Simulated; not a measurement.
# Zn_Se (+2) in a 54-atom cell of ZnSe (F-43m), part 2 of 2

How does the lattice of ZnSe (F-43m) respond to Zn_Se at charge +2, and which states lie at the filling edge? The model is a cell of 54 host atoms with 1 Se taken out and 1 Zn put in.

Plane-wave PAW DFT, r2SCAN; relaxation and single points of a defect supercell at fixed charge in a uniform background.

So far: The starting structure; Relaxing the atoms, r2SCAN.

## Step 3: Single point

Level of this step: plane-wave PAW DFT, r2SCAN; single point of a charged defect supercell on the structure relaxed with r2SCAN; PAW set soft_1.

The relaxed structure is kept and the sampling changed to a 2×2×2 shifted mesh. This run also reports how far each state near the gap is spread.

The sampling is now a 2×2×2 shifted mesh.

qp2.point/input.yaml reads:

```yaml
crystal:
  checkpoint: "../qp2.relax.run"
  host: checkpoint
total_charge: 2
basis:
  ecutwfc: 500
  xc_grid: 2
hamiltonian:
  xc: r2scan
  pseudopotentials: { kind: paw, paw: { folder: soft_1 } }
kpoints:
  mp_grid: { grid: [2, 2, 2], shift: [0.5, 0.5, 0.5] }
scf:
  occupations: { method: fermi_dirac, width: 0.01 }
  max_iter: 80
output:
  forces: true
  eigenvalues: true
  charged_corrections:
    epsilon: 7.48
    static_epsilon: 10.54
    defect_position: [0.416667, 0.416667, 0.416667]
  eigenstates: { localisation: true }
  populations: true
  band_densities: [{ bands: [v1, v1] }, { bands: [c1, c1] }]
  write_density: true
  write_potential: true
  volumetric_format: npy
checkpoint:
  read: "../qp2.relax.run"
  write: "../qp2.point.run"
  compress: false
  write_wavefunctions: false
  write_every: 100000
```

Launch:

```bash
$ dft run input.yaml --threads 5 --pin off --max-ram 37683MiB --backend cuda --events-out ev --progress --plain --runs-dir out
```

Numbers of over 12 decimals in the logs are rounded to 6 here.

What it wrote:

```text
[...]
crystal.checkpoint: the structure is that of <dir>, a `relax` run, at its step 6: its result, under r2scan at a charge of 2 e; 54 atoms read, 0 with a starting moment; crystal.structure_sha256 for this input is
[...]
GPU FFT provider: cuFFT
GPU libraries: cuBLAS 13.8.2, cuFFT 12.4.0, cuSOLVER 12.3.4
Crystal: 54 atoms, lattice volume = 1227.092 Å³
Basis set: ecut = 500 eV, 30923 PW (Γ), exchange–correlation on 180×180×180 points (8 copies of the dense FFT grid, shifted against one another)
Bands: 450, of which v1, the nominal top of the filled ones, is band 375 counted from 1 (374 counted from 0)
Symmetry: 1 space group operations
[...]
k-points: 4 of 8 (time reversal used)
[...]
Stability of the state it starts from, as read at its close in the unpolarized treatment: not read negative (Ritz values of 1 − χ₀K, real part plus size of imaginary part, from 0.87 to 1.1, by its mixing steps under no symmetry)
[...]
GPU buffer pool allocated for 729000 grid points (all kernels)
[...]
SCF iter   9: F=-235607.034094 eV  HF=-235607.034094 eV  |F-HF|=1.66e-8  |Δ(HF+E_count)|=   1.22e-7  Δρ=2.29e-6  dr2=5.17e-8  dr2_τ=5.08e-10  ethr=1.33e-11  ⟨swp⟩=10.0  Hψ=16610  notcnv=0
SCF 1 converged in 9 iterations: F = -235607.034094 eV  dr2 = 5.17e-8
[...]
SCF converged after 9 iterations
Free energy (F): -235607.034094 eV
[...]
Internal energy: -235607.034094 eV  (E = F + TS)
E sigma→0 (E₀):  -235607.034094 eV
Fermi energy:    6.958278 eV
[...]
--- Forces (eV/Å), atoms counted from 1 ---
  atom   1  Zn    -0.02757829    -0.02751142    -0.02700289
  atom   2  Se     0.02600096     0.02295938     0.02301612
  [... 9 atoms left out ...]
  atom  12  Se     0.03732999    -0.03849929     0.03178758
  [... 3 atoms left out ...]
  atom  16  Se     0.03850969     0.03403366    -0.03845874
  [... 10 atoms left out ...]
  atom  27  Zn     0.00297491     0.00270706     0.00589589
  atom  28  Zn    -0.02910048    -0.02818546    -0.02715138
  atom  29  Zn     0.04378500     0.04606029    -0.08634344
  [... 2 atoms left out ...]
  atom  32  Se    -0.03369426     0.03291340     0.03779797
  atom  33  Zn     0.04187772    -0.08744306     0.04306395
  [... 6 atoms left out ...]
  atom  40  Se     0.03460116     0.03453953    -0.03663807
  [... 3 atoms left out ...]
  atom  44  Se     0.03457047    -0.03412808     0.03438872
  atom  45  Zn    -0.08878177     0.04148192     0.04377258
  [... 9 atoms left out ...]
  max |Σ_I F_I| component: 1.53e-4 eV/Å
--- Charged-cell corrections in eV (Makov–Payne, q = +2.000 e, ε = 7.480 of the electrons, 10.540 with the ions) ---
[...]
E_corr1          = +1.038710  (monopole, q²α_M/2εL)
  F Makov-Payne    = n/a  (the rows are of the electrons' constant alone; dft place-levels tells what screens the charge)
[...]
--- Band table (eV) ---
[...]
[... further k-points left out ...]
--- Löwdin populations: 54 sites ---
  site symbol       q [e]
     0     Zn     10.6967
     1     Se     17.0885
  [... 9 atoms left out ...]
    11     Se     17.0738
  [... 3 atoms left out ...]
    15     Se     17.0739
  [... 10 atoms left out ...]
    26     Zn     10.7649
    27     Zn     11.7856
    28     Zn     10.7801
  [... 2 atoms left out ...]
    31     Se     17.0739
    32     Zn     10.7800
  [... 6 atoms left out ...]
    39     Se     17.0738
  [... 3 atoms left out ...]
    43     Se     17.0738
    44     Zn     10.7801
  [... 9 atoms left out ...]
  spilling = 0.006562 (of n_electrons = 750.000000)
--- Band densities, each state counted as filled ---
  window                                       electrons  max residual (eV)  cut levels
  bands: [v1, v1]                               2.000000             1.8e-9           1
  bands: [c1, c1]                               2.000000             2.1e-4           0
```

It took 13 s on 1 × NVIDIA H100 80GB HBM3 with 5 threads of AMD EPYC 7R13 (Zen 3), shared host; peak memory 2.9 GiB.

The column dr2 measures how far the density is from self-consistency, as an energy; F and HF (Harris–Foulkes) agree once it is small.

Under r2SCAN at a 2×2×2 shifted mesh the largest force component on this structure is 0.09 eV/Å.

States next to the filling edge at the first k-point, on the run's own zero (eigenstates.tsv). The participation number counts the atoms that a state is spread over, of 54; bands count from 0.

```csv
spin,band,energy (eV),occupation,participation,largest share on,share
both,369,5.508,2.00,37.8,Se12,0.04
both,370,5.546,2.00,39.8,Se2,0.05
both,371,5.669,2.00,39.2,Se38,0.04
both,372,5.669,2.00,39.2,Se6,0.04
both,373,6.075,2.00,34.1,Se20,0.05
both,374,6.075,2.00,34.1,Se18,0.05
both,375,8.344,0.00,9.7,Zn28,0.24
both,376,8.450,0.00,6.4,Zn28,0.31
both,377,8.453,0.00,6.4,Zn28,0.31
both,378,8.782,0.00,40.0,Zn27,0.07
both,379,9.334,0.00,42.1,Zn27,0.06
```

Under r2SCAN at the first k-point of a 2×2×2 shifted mesh, the highest filled state is spread over 34 of 54 atoms, and the lowest empty one, 2.27 eV above it, is spread over 10 of 54 atoms.

Löwdin populations of the atoms near the centre, and their excess over far atoms of the same element, which can also hold differences between inequivalent host sites (the log counts sites from 0):

```csv
atom,distance from the centre (Å),electrons,excess
Zn28,0.17,11.786,1.084
Zn33,2.83,10.780,0.079
Zn45,2.83,10.780,0.079
Zn29,2.83,10.780,0.079
Zn27,2.94,10.765,0.064
Se32,4.01,17.074,-0.013
Se16,4.01,17.074,-0.013
Se44,4.01,17.074,-0.013
```

Smooth density of the highest filled band in the ac plane at fractional y = 0.417, through the centre, with atoms of Se and Zn within 0.45 Å of it.

Values in units of 1e-3 Å⁻³, 13 rows by 16 columns, each cell a mean:
```
 0.3  0.7  2.0  1.3  0.5  0.5  0.1  0.7  1.2  0.7  1.4  0.4  0.5  0.8  0.3  0.7
 1.2  0.5  0.1  0.1  0.4  1.3  0.6  0.1  0.1  0.4  2.3  2.5  0.6  0.1  0.1  0.6
 3.4  1.4  0.6  0.1  0.7  4.5  2.2  1.2  0.4  0.3  3.5  5.9  1.9  0.7  0.1  0.9
 0.9  0.1  2.9  1.0  0.3  1.2  0.3  3.8  3.5  0.6  0.6  1.4  2.3  5.0  1.1  0.3
 0.4  0.8  2.1  1.3  0.6  0.3  0.4  2.0  2.4  1.1  1.3  0.4  2.4  3.6  1.4  1.4
 1.3  0.4  0.2  0.3  0.3  0.3  0.2  0.2  0.2  0.4  1.4  1.2  0.3  0.2  0.2  0.9
 5.3  3.1  0.4  0.1  0.1  0.2  0.1  0.0  0.0  0.3  2.7  5.6  2.0  0.2  0.1  1.3
 1.4 -0.3  1.6  0.4  0.1  0.1  0.3  0.2  0.1  0.2  0.6  1.0  0.5  1.3  0.2  0.2
 0.4  2.7  4.0  1.2  0.2  0.1  0.0  0.1  0.3  0.3  0.3  0.8  3.9  3.3  0.6  0.5
 0.6  0.2  0.6  0.4  0.3  0.3  0.1  0.1  0.2  0.4  0.7  0.4  0.4  0.6  0.2  0.6
 4.8  1.8  0.2  0.1  0.8  2.5  1.2  0.2  0.1  0.4  1.9  2.2  0.6  0.1  0.2  2.1
 5.5  0.1  2.1  0.4  0.5  3.8  1.1  1.7  1.0  0.2  1.4  2.0  0.5  0.8  0.2  1.4
 1.0  2.9  6.9  2.2  0.4  0.5  0.8  4.1  3.8  0.8  0.4  0.7  2.1  2.9  0.6  0.4
```
Columns run along a (12.0 Å), rows up along c (12.0 Å). Atoms in or near the plane, at fractional coordinates: Se at (0.08, 0.08), Se at (0.08, 0.42), Se at (0.08, 0.75), Se at (0.42, 0.08), Zn at (0.42, 0.42), Se at (0.42, 0.75), Se at (0.75, 0.08), Se at (0.75, 0.42), Se at (0.75, 0.75).

Smooth density of the lowest empty band in the ac plane at fractional y = 0.417, through the centre, with atoms of Se and Zn within 0.45 Å of it.

Values in units of 1e-2 Å⁻³, 13 rows by 16 columns, each cell a mean:
```
0.2 0.0 0.0 0.1 0.2 0.4 0.4 0.3 0.1 0.1 0.1 0.0 0.2 0.4 0.7 0.6
0.3 0.0 0.0 0.0 0.1 0.3 0.6 0.3 0.1 0.1 0.0 0.0 0.0 0.1 0.4 0.6
0.3 0.3 0.4 0.1 0.1 0.4 0.5 0.6 0.2 0.0 0.0 0.1 0.1 0.0 0.1 0.3
0.1 0.1 0.7 0.1 0.2 0.4 0.5 0.3 0.1 0.0 0.0 0.1 0.0 0.1 0.0 0.1
0.0 0.1 0.1 0.4 1.7 1.7 0.5 0.3 0.1 0.0 0.0 0.0 0.0 0.0 0.1 0.1
0.0 0.0 0.1 0.6 2.2 3.9 2.4 0.7 0.2 0.1 0.0 0.0 0.1 0.1 0.1 0.1
0.1 0.2 0.1 0.4 1.5 2.9 2.2 1.6 0.8 0.2 0.2 0.2 0.4 0.3 0.2 0.2
0.3 0.1 0.5 0.3 1.3 2.1 4.1 3.3 2.5 1.5 0.3 0.6 0.2 0.6 0.5 0.4
0.2 0.3 0.5 0.2 1.3 2.2 2.1 2.1 3.6 3.5 1.5 0.3 0.6 0.2 0.4 0.4
0.2 0.0 0.0 0.0 0.4 1.0 1.1 1.1 1.5 1.9 1.5 0.3 0.1 0.1 0.1 0.2
0.0 0.1 0.0 0.0 0.1 0.2 0.3 0.2 0.2 0.3 0.2 0.3 0.3 0.1 0.0 0.0
0.1 0.0 0.1 0.0 0.0 0.4 0.3 0.4 0.1 0.0 0.1 0.4 0.5 0.2 0.0 0.0
0.0 0.0 0.1 0.1 0.2 0.2 0.3 0.2 0.0 0.0 0.0 0.1 0.2 0.3 0.3 0.2
```
Columns run along a (12.0 Å), rows up along c (12.0 Å). Atoms in or near the plane, at fractional coordinates: Se at (0.08, 0.08), Se at (0.08, 0.42), Se at (0.08, 0.75), Se at (0.42, 0.08), Zn at (0.42, 0.42), Se at (0.42, 0.75), Se at (0.75, 0.08), Se at (0.75, 0.42), Se at (0.75, 0.75).

Electrostatic potential energy in the ac plane at fractional y = 0.417, through the centre, with atoms of Se and Zn within 0.45 Å of it. With pseudopotentials it is smooth inside the atoms' cores, unlike the true potential.

Ten even steps from '0' (-12 eV) to '9' (11 eV), each cell a mean:
```
3788778873026887778862257877788620
4689999987546899999986457899999874
7789999999877889999998878899999988
5457999999864468999998754689999997
0132489999730322699998402325899986
1598237888841895268998616972589987
5258505776773277137888742683178888
7631126774467521147754576311277645
4787778887567887778862147877788631
5789999998878899999986557899999875
7789999999888889999998878899999988
4357999999864357899998744579999997
0232489999840001589998402325899986
1598238999861000058998616972489997
5258506888885100027888841673178888
6641126777888742147877776311377634
3787778875678888888886547777788620
4689999886578899999988656889999864
7789999998778899999999877889999988
5457999999865578999998754689999997
1132489999730223799998402226899996
1498338999841895269998517961589997
6258505887873388137888742783178878
6631115764467421037764675210277634
```
Columns run along a (12.0 Å; values clipped at the 3rd and 97th percentile), rows up along c (12.0 Å). Atoms in or near the plane, at fractional coordinates: Se at (0.08, 0.08), Se at (0.08, 0.42), Se at (0.08, 0.75), Se at (0.42, 0.08), Zn at (0.42, 0.42), Se at (0.42, 0.75), Se at (0.75, 0.08), Se at (0.75, 0.42), Se at (0.75, 0.75).

From the caveats of place-levels on the r2SCAN run of this state at a 2×2×2 shifted mesh, each cut to its opening words:

- charge +2: it parts from the run that its charge is read beside by 2 carriers, of which the mean alone is read, by its potential at epsilon 7.48, taken for that of held [...]
- charge +2: its alignment with the host at atomic sites is doubtful: the mean over the far sites moves by -0.1006 eV from their farther parts to their nearer, more than [...]

## Step 4: Outcome

| Property | Result |
| --- | --- |
| charge | +2 |
| total moment | none, the run has no spin polarisation |
| energy gained in the first finished relaxation of this state as set up | 1.53 eV, from the randomly displaced start |
| largest displacement from the ideal sites | 0.48 Å |
| neighbours of Zn28 | Zn 2.78, Zn 2.78, Zn 2.78, Zn 3.10, Se 3.88, Se 3.88, Se 3.88 Å |
| correction by place-levels, image charge and alignment (r2SCAN) | 0.52 eV |
| move of Zn28 off its site | 0.17 Å |
| highest filled state at the first k-point | spread over 34 of 54 atoms |
| lowest empty state at the first k-point | 2.27 eV above it, spread over 10 of 54 atoms |

What this shows: At charge +2 the cell relaxes by 1.53 eV from its start (a figure that depends in part on that start) in its first finished relaxation; after the last one (r2SCAN) atoms stand up to 0.48 Å from the ideal sites; at the first k-point the highest filled state is spread over 34 of 54 atoms and the lowest empty one lies 2.27 eV above it. place-levels (r2SCAN) holds charge +2 at 0 μB, and puts (+2/+1) at 1.03 eV above the valence top, with a gap of 1.86 eV. The energy fell by 1.529 eV from the randomly displaced start; against the sites as typed, Zn27 ends farthest off, by 0.48 Å, once the mean shift is taken out. Against a neutral run at the same places, place-levels reads the difference in charge as narrow (1.48 Å where it is widest against the cell, wide from 1.70 Å); the carrier so read can be that of either run. Limits: r2SCAN makes the gap too small and tends to spread out bound carriers.

[Logs are printed without paths, hosts, clocks, repeated set-up lines and the standing remarks that a program may print on its own settings, such as how far it seeks lower states.]

[Hosts, paths, dates, database ids (printed as entryN), source tags and the programs' standing remarks are cut or masked in the printed files.]

[A defect's name tells the site on which it was built; relaxed atoms can leave that site.]

[For some hosts the program warned that the k-mesh of the response run may be too coarse for force constants and the static dielectric constant; such warnings are not shown here.]
